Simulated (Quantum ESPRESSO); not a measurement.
Computed results, one entry a study.

### HfN (Fm-3m): pw.x, ph.x and EPW

The structure is cubic, space group Fm-3m (No. 225). Conventional cell: a = 4.447 Å, b = 4.447 Å, c = 4.447 Å, α = 90.00°, β = 90.00°, γ = 90.00°. Hf has 6 N at 2.22 Å nearest. Nearest to N lie 6 Hf at 2.22 Å. Farther neighbours and most contacts between anions are not listed.

```xyz
2
Lattice="0.0000 2.2233 2.2233 2.2233 0.0000 2.2233 2.2233 2.2233 0.0000" Properties=species:S:1:pos:R:3 pbc="T T T"
Hf    0.0000    0.0000    0.0000
N     2.2233    2.2233    2.2233
```

```yaml
method: DFT LDA, scalar-relativistic, plane waves, PseudoDojo 0.4.1 norm-conserving pseudopotentials
program: Quantum ESPRESSO 7.5
settings_of_one_run: cutoff 1142.9 eV, cold occupations, smearing width 0.2721 eV, n Wannier 9, projections Hf: s;d, N: p, frozen window top 2.5 eV over the Fermi level, coarse k mesh 9×9×9, 3×3×3 q-mesh, 9×9×9 k-mesh, fine q mesh 13×13×13, fine mesh 26×26×26, delta width 0 eV; 0 is adaptive, window 0.32 eV, temperatures (150, 200, 273, 300, 400, 500) K
cost: 10 runs, 56 min in all on 8 MPI ranks of Intel Xeon Platinum 8375C at 2.90GHz (Ice Lake), shared host (the runs of this entry)
notes: No branch goes imaginary on this path. On the finest meshes run, HfN (Fm-3m) has an unconverged phonon-limited resistivity of 12.5 μΩ cm at 300 K. Between 150 and 500 K the resistivity rises by a factor of 2.39, against 3.33 for a straight line through the origin; phonon scattering should fall faster than that line on cooling, so the temperature dependence is not converged. Spin–orbit coupling is left out, though Hf is heavy. The q mesh of ph.x (3×3×3), the k mesh and smearing of the ground state (9×9×9) and EPW’s coarse k mesh (9×9×9) were not varied. Only scattering by harmonic phonons counts; impurities, grain boundaries and thermal expansion are left out.
wannier_functions_band_error: 9 functions; 7 meV r.m.s.
resistivity_at_300_k_20x20x20: 7.79 μΩ cm, unsound
resistivity_at_300_k_26x26x26: 12.5 μΩ cm, unsound
```

[The logs of pw.x and epw.x are selected lines.]

[Logs are printed without paths, hosts, clocks, repeated set-up lines and the standing remarks that a program may print on its own settings, such as how far it seeks lower states.]

[Hosts, paths, dates, database ids (printed as entryN), source tags and the programs' standing remarks are cut or masked in the printed files.]
